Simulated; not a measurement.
# Sensitivity of the G0W0 gap of LiBH4 (P6_3mc)

A base run on LiBH4 (P6_3mc), then changed inputs.

Program: an electronic-structure code. Level of theory: G0W0 on PBE, plane waves, PAW. Results are calculated unless marked as measured.

### 1. The structure

It takes space group P6_3mc (No. 186, hexagonal). Conventional cell: a = 4.203 Å, b = 4.203 Å, c = 7.420 Å, α = 90.00°, β = 90.00°, γ = 120.00°. Nearest to Li lie 7 H at 1.91 to 2.11 Å and 3 B at 2.50 Å. B has 4 H at 1.22 Å and 3 Li at 2.50 Å nearest. Nearest to H lie 1 B at 1.22 Å and 1 Li at 1.91 Å. H has 1 B at 1.22 Å nearest. Farther neighbours are not listed.

The cell and positions are those that the Materials Project relaxed with its own functionals (PBE, PBE+U or r2SCAN), kept fixed. The default PAW set here is soft_2. Its files were made with PBE.

### 2. The base run: 6×6×2 mesh, 167 empty bands, screening to 75 eV

G0W0 replaces the xc potential by the self-energy, built once from these orbitals. Only a window of levels is corrected, while the sums run over the empty bands that the input names.

input.yaml reads:

```yaml
crystal:
  lattice:
    - [4.2027826574, 0.0, 0.0]
    - [-2.1013913287, 3.6397165479, 0.0]
    - [0.0, 0.0, 7.42011763]
  atoms:
    - { symbol: Li, position: [0.33333333, 0.66666667, 0.11395377] }
    - { symbol: Li, position: [0.66666667, 0.33333333, 0.61395377] }
    - { symbol: B, position: [0.33333333, 0.66666667, 0.53559728] }
    - { symbol: B, position: [0.66666667, 0.33333333, 0.03559728] }
    - { symbol: H, position: [0.33333333, 0.66666667, 0.3712784] }
    - { symbol: H, position: [0.66666667, 0.33333333, 0.8712784] }
    - { symbol: H, position: [0.17516141, 0.35032282, 0.59138218] }
    - { symbol: H, position: [0.64967718, 0.82483859, 0.59138218] }
    - { symbol: H, position: [0.17516141, 0.82483859, 0.59138218] }
    - { symbol: H, position: [0.82483859, 0.64967718, 0.09138218] }
    - { symbol: H, position: [0.35032282, 0.17516141, 0.09138218] }
    - { symbol: H, position: [0.82483859, 0.17516141, 0.09138218] }
kpoints:
  mp_grid: { grid: [6, 6, 2] }
hamiltonian:
  xc: pbe
scf:
  occupations: { method: fixed }
gw:
  n_empty_bands: 167
  ecut_chi: 75.0
  qp_bands: [v4, c4]
  qp_kpoints: band_edges
  screening: { model: contour_deformation }
```

Run with:

```
$ dft run input.yaml --threads 3 --pin off --max-ram 64512MiB --backend cuda --events-out ev --progress --plain --runs-dir out --devices 1 --max-vram 24GiB  # rebuilt from the run's record
```

Numbers of over 12 decimals in the logs are rounded to 6 here.

What it wrote:

```text
GPUs: using 1 of 1 available (devices: 1).
Engine: dft, x86_64-unknown-linux-gnu
Pseudopotentials: kind: paw
Pseudopotential: Li, paw, valence charge 3, recommended cutoff 420 eV (normal), Li.paw
Pseudopotential: B, paw, valence charge 3, recommended cutoff 420 eV (normal), B.paw
Pseudopotential: H, paw, valence charge 1, recommended cutoff 420 eV (normal), H.paw
Functional definition: PBE
  parameter kappa = 0.804
  parameter beta = 0.066725
  exchange = pbe_x(kappa = kappa, mu = beta*pi^2/3)
  correlation = pbe_c(beta = beta)
device memory: the entry about to start is reckoned to put 0.8 GiB on a device that reports 67.6 GiB free (of which the cap on the GPU budget leaves the run 24.0 GiB)
GPU FFT provider: cuFFT
GPU libraries: cuBLAS 13.8.2, cuFFT 12.4.0, cuSOLVER 12.3.4
Crystal: 12 atoms, lattice volume = 113.505 Å³
Basis set: ecut = 420 eV, 2191 PW (Γ)
Bands: 22, of which v1, the nominal top of the filled ones, is band 10 counted from 1 (9 counted from 0)
Symmetry: 12 space group operations
Space group: P63mc (ITA 186), of the structure as read, at distance tolerance 4.8e-5 Å
k-points: 14 of 72
Non-local potential: Li, projectors of the file, l = 0: 3, l = 1: 2, l = 2: 1
Non-local potential: B, projectors of the file, l = 0: 2, l = 1: 2, l = 2: 1
Non-local potential: H, projectors of the file, l = 0: 2, l = 1: 1
PAW form: soft (Blöchl's): semilocal exchange-correlation on the pseudo side does not see the compensation charge
PAW one-centre angular grid: Li, 110 points (default); XC on 64 Gauss nodes
PAW one-centre angular grid: B, 110 points (default); XC on 64 Gauss nodes
PAW one-centre angular grid: H, 110 points (default); XC on 64 Gauss nodes
Initial density: superposition of atomic densities (neutral atoms: chi_scale 0, normalization atom), corrected by the library's trained network
Initial wavefunctions: pseudopotential atomic-orbital guess
GPU buffer pool allocated for 45000 grid points (all kernels)
GPU transforms: local potential and band sums: pruned to the plane-wave sphere, on 30×30×50
Functional: x = pbe(κ = 0.804, μ = 0.219515), c = pbe(β = 0.066725)
SCF iter   1: F=—  HF=-851.887235 eV  |F-HF|=—  |Δ(HF+E_count)|=         —  Δρ=1.71e-3  dr2=3.27e-3  ethr=1.77e-3  ⟨swp⟩=4.8  Hψ=1359  notcnv=0  defer=129
preconditioner: auto → Resta (q_TF=auto, 2.043 Å⁻¹)  ε∞=2.3  [insulator: Δε(μ)=6.830 eV  Ē_g=12.394 eV  n_scr=22 (ndim 8)  ℏωp=13.9 eV  f_vac=0.091  ε∞_Penn≈2.3]
SCF iter   2: F=—  HF=-851.887655 eV  |F-HF|=—  |Δ(HF+E_count)|=   4.20e-4  Δρ=9.95e-4  dr2=9.90e-4  ethr=1.64e-5  ⟨swp⟩=2.0  Hψ=449  notcnv=0  defer=139
SCF iter   3: F=—  HF=-851.888710 eV  |F-HF|=—  |Δ(HF+E_count)|=   1.05e-3  Δρ=1.42e-4  dr2=2.73e-5  ethr=4.95e-6  ⟨swp⟩=2.0  Hψ=390  notcnv=0  defer=139
[...]
NSCF: frozen V_eff on 14 k-points
G₀W₀ screening: q 1/14
[... further progress lines ...]
SCF converged after 6 iterations
Free energy (F): -851.888757 eV
Harris-Foulkes:  -851.888757 eV  (|F-HF|=9.12e-9)
Internal energy: -851.888757 eV  (E = F + TS)
E sigma→0 (E₀):  -851.888757 eV
Fermi energy:    -2.924752 eV
--- Per-component energies (eV) ---
  E_band       = -266.192551
  E_kinetic    = 254.360444
  E_local      = -623.584565  (includes V_loc(G=0)·N_el)
  E_nonlocal   = -30.703336
  E_hartree    = 184.313344
  E_xc         = -159.069995
  E_vxc        = -198.220934  (∫ρ·V_xc dr)
  E_paw        = -203.955698  (= ΣΔE_a)
  E_vpaw       = -36.660706  (= ΣTr[D̂ρ^β])
  E_aug_tail   = -0.010565  (compensation charges beyond the density's cutoff)
  E_ewald      = -273.238385
  E_smearing   = -0.000000  (= −TS)
  E_closure    = -0.000000  (closes the sum)
  Σ components = -851.888757   (vs F -851.888757, Δ=0.00e0)
--- Band table (eV; the first three rows and the last of 14) ---
  k-point 0: bands = [... 6 lower, -2.9469, -2.9469, -2.9248, -2.9248, 4.0042, 4.7129, 5.3719, 5.4454, ... 8 higher]
  k-point 1: bands = [... 6 lower, -2.9353, -2.9353, -2.9353, -2.9353, 4.5719, 4.5719, 5.5106, 5.5106, ... 8 higher]
  k-point 2: bands = [... 6 lower, -3.3525, -3.1267, -3.1060, -2.9999, 4.3055, 4.6986, 5.3222, 5.5430, ... 8 higher]
  k-point 13: bands = [... 6 lower, -4.0086, -4.0086, -3.2277, -3.2277, 4.8545, 4.8545, 5.6554, 5.6554, ... 8 higher]
--- G₀W₀: contour deformation, 5 samples at zero and on the imaginary axis and 1 off it, 72 q-points, 167 empty bands' worth ---
  eigenvalues of the whole cell's RPA ε∞ on this k-mesh (on a slab, of 1 + 4πα/V) = 2.1477, 2.2769, 2.2769; static W/v taken at q = 0 is 0.452284
  bands read: the sum over 177 bands ends inside a degenerate multiplet in 8 slots, whose members it reads at an even weight; the widest, k=0: bands 177 to 178 (counted from 1) at 1/2 each
  gw.qp_kpoints: band_edges: 14 of 14 stored k-points solved, in 1 pass; an edge of the gap read off the rows below is read off those points alone
    ik  band        ε_KS         Σx   Σc(E_QP)       V_xc       Z   E_QP_lin       E_QP  E_QP is
     0     7     -2.9469   -17.1159     2.3618   -12.9830  0.8079    -4.7510    -4.7180  root
     0     8     -2.9469   -17.1159     2.3618   -12.9830  0.8079    -4.7510    -4.7180  root
     0     9     -2.9248   -17.1559     2.3719   -13.0123  0.8079    -4.7294    -4.6964  root
     0    10     -2.9248   -17.1559     2.3719   -13.0123  0.8079    -4.7294    -4.6964  root
     0    11      4.0042    -4.3275    -3.1668    -8.5594  0.8467     5.0786     5.0693  root
     0    12      4.7129    -3.7466    -3.0364    -7.7217  0.8523     5.6587     5.6515  root
     0    13      5.3719    -3.7385    -3.3167    -8.3133  0.8469     6.6437     6.6300  root
     0    14      5.4454    -3.7017    -3.2755    -8.3007  0.8480     6.7841     6.7689  root
[...]
13    11      4.8545    -2.8191    -3.0615    -6.8184  0.8544     5.7998     5.7923  root
    13    12      4.8545    -2.8191    -3.0615    -6.8184  0.8544     5.7998     5.7923  root
    13    13      5.6554    -3.2069    -3.2270    -7.4501  0.8472     6.6810     6.6716  root
    13    14      5.6554    -3.2069    -3.2270    -7.4501  0.8472     6.6810     6.6716  root
```

Elapsed: 7.7 s, on 1 × NVIDIA H100 80GB HBM3 (shared by 3 runs) with 3 threads of AMD EPYC 7R13 (Zen 3), shared host; peak memory 1.2 GiB; 9.5 s of CPU time.

This step gave:

```
bands summed                                 : 177
RPA ε∞ on this mesh (eigenvalues)            : 2.148, 2.277, 2.277
plane waves in the screening matrix          : 149
q-points in the mesh                         : 72
G0W0 gap on the mesh                         : 9.501 eV
k of the valence top                         : 0, 0, 0
k of the conduction bottom                   : 0, -0.5, 0
starting gap on the mesh                     : 6.831 eV
Z at the valence top                         : 0.8079
Z at the conduction bottom                   : 0.8560
least direct G0W0 gap on the computed points : 9.766 eV
```

The gap on the mesh goes from 6.83 eV to 9.50 eV, a correction of +2.67 eV. Between the two edge states, bare exchange in place of the xc potential would open the gap by 7.98 eV, and correlation takes back 5.31 eV.

### 3. Variant: wavefunction cutoff

Changes to input.yaml since step 2:

```diff
@@ -25,4 +25,4 @@
 gw:
-  n_empty_bands: 167
-  ecut_chi: 75.0
+  n_empty_bands: 257
+  ecut_chi: 100
   qp_bands: [v4, c4]
@@ -30 +30,3 @@
   screening: { model: contour_deformation }
+basis:
+  ecutwfc: 300
```

What it wrote:

```text
Warning: basis.ecutwfc = 300 eV is below the records' recommended 420 eV, and the density's cutoff is lower with it unless basis.ecutrho_ratio is high enough to keep the records' density cutoff: compare with a run at a higher cutoff
GPUs: using 1 of 1 available (devices: 1).
[...]
GPU FFT provider: cuFFT
GPU libraries: cuBLAS 13.8.2, cuFFT 12.4.0, cuSOLVER 12.3.4
Crystal: 12 atoms, lattice volume = 113.505 Å³
Basis set: ecut = 300 eV, 1299 PW (Γ)
Bands: 22, of which v1, the nominal top of the filled ones, is band 10 counted from 1 (9 counted from 0)
[... 1 set-up line as in the run before ...]
[...]
k-points: 14 of 72
[...]
GPU buffer pool allocated for 25920 grid points (all kernels)
[...]
SCF iter   1: F=—  HF=-851.596302 eV  |F-HF|=—  |Δ(HF+E_count)|=         —  Δρ=3.87e-3  dr2=6.40e-3  ethr=1.77e-3  ⟨swp⟩=4.5  Hψ=1355  notcnv=0  defer=126
[...]
SCF iter   6: F=-851.602928 eV  HF=-851.602928 eV  |F-HF|=3.18e-9  |Δ(HF+E_count)|=   7.31e-8  Δρ=1.83e-6  dr2=3.25e-9  ethr=2.67e-10  ⟨swp⟩=7.1  Hψ=1728  notcnv=0
SCF 1 converged in 6 iterations: F = -851.602928 eV  dr2 = 3.25e-9
[...]
NSCF: frozen V_eff on 14 k-points, pencils in batches of 32, up to order 88
[...]
NSCF: frozen V_eff on 14 k-points
G₀W₀ screening: q 1/14
[... further progress lines ...]
SCF converged after 6 iterations
Free energy (F): -851.602928 eV
[...]
Internal energy: -851.602928 eV  (E = F + TS)
E sigma→0 (E₀):  -851.602928 eV
Fermi energy:    -2.913022 eV
[...]
--- Band table (eV; the first three rows and the last of 14) ---
  k-point 0: bands = [... 6 lower, -2.9333, -2.9333, -2.9130, -2.9130, 4.0049, 4.7160, 5.3762, 5.4484, ... 8 higher]
  k-point 1: bands = [... 6 lower, -2.9256, -2.9256, -2.9256, -2.9256, 4.5734, 4.5734, 5.5133, 5.5133, ... 8 higher]
  k-point 2: bands = [... 6 lower, -3.3443, -3.1167, -3.0974, -2.9903, 4.3079, 4.7039, 5.3244, 5.5466, ... 8 higher]
  k-point 13: bands = [... 6 lower, -4.0017, -4.0017, -3.2195, -3.2195, 4.8584, 4.8584, 5.6595, 5.6595, ... 8 higher]
[...]
0     7     -2.9333   -17.0952     2.2091   -12.9636  0.8058    -4.8949    -4.8557  root
     0     8     -2.9333   -17.0952     2.2091   -12.9636  0.8058    -4.8949    -4.8557  root
     0     9     -2.9130   -17.1359     2.2183   -12.9940  0.8058    -4.8758    -4.8366  root
     0    10     -2.9130   -17.1359     2.2183   -12.9940  0.8058    -4.8758    -4.8366  root
     0    11      4.0049    -4.3340    -3.2238    -8.5641  0.8463     5.0196     5.0113  root
     0    12      4.7160    -3.7495    -3.0936    -7.7253  0.8517     5.6045     5.5982  root
     0    13      5.3762    -3.7346    -3.3715    -8.3072  0.8466     6.5897     6.5773  root
     0    14      5.4484    -3.6997    -3.3328    -8.2972  0.8476     6.7269     6.7132  root
[...]
13    11      4.8584    -2.8190    -3.1040    -6.8164  0.8541     5.7585     5.7518  root
    13    12      4.8584    -2.8190    -3.1040    -6.8164  0.8541     5.7585     5.7518  root
    13    13      5.6595    -3.2034    -3.2740    -7.4438  0.8470     6.6342     6.6259  root
    13    14      5.6595    -3.2034    -3.2740    -7.4438  0.8470     6.6342     6.6259  root
```

The job ended after 7 s (1 × NVIDIA H100 80GB HBM3 (shared by 3 runs) with 3 threads; peak memory 1.3 GiB).

The G0W0 gap on the mesh is 9.600 eV.

Against the base:

```
              setting  base  variant
          empty bands   167      257
screening cutoff (eV)  75.0      100
         typed cutoff     -      300
```

```
                                    quantity  variant   base
                    starting gap on the mesh    6.822  6.831
                        G0W0 gap on the mesh    9.600  9.501
least direct G0W0 gap on the computed points    9.848  9.766
                        Z at the valence top    0.806  0.808
                  Z at the conduction bottom    0.856  0.856
```

### 4. Results

- base: 9.50 eV, 7.7 s
- wavefunction cutoff: 9.60 eV, 7 s

What this shows: Wavefunction cutoff: the gap moves by +0.10 eV (the plane-wave cutoff goes from 420 to 300 eV). The variant differs from the base in empty bands, screening cutoff and typed cutoff together, so the change can't be laid to one of them. All runs here use a coarse mesh and modest cutoffs; they test settings and are not final values. The 6×6×2 mesh is coarse for this cell (its supercell is 15 Å along the shortest edge). The RPA ε∞ on it, from the PBE start, is 2.15 and 2.28; such meshes misread the long-range screening, most where the gap is narrow.

[Paths, hosts, dates, memory and timing lines, banners, echoed tables and standing remarks are left out of the program output.]

[Logs are printed without paths, hosts, clocks, repeated set-up lines and the standing remarks that a program may print on its own settings, such as how far it seeks lower states.]

[Runs of the session that timed out or met a known fault of the program may be left out.]

[Cells called generated may have been cut or substituted from an entry of the Crystallography Open Database or the Materials Project.]

[Hosts, paths, dates, database ids (printed as entryN), source tags and the programs' standing remarks are cut or masked in the printed files.]
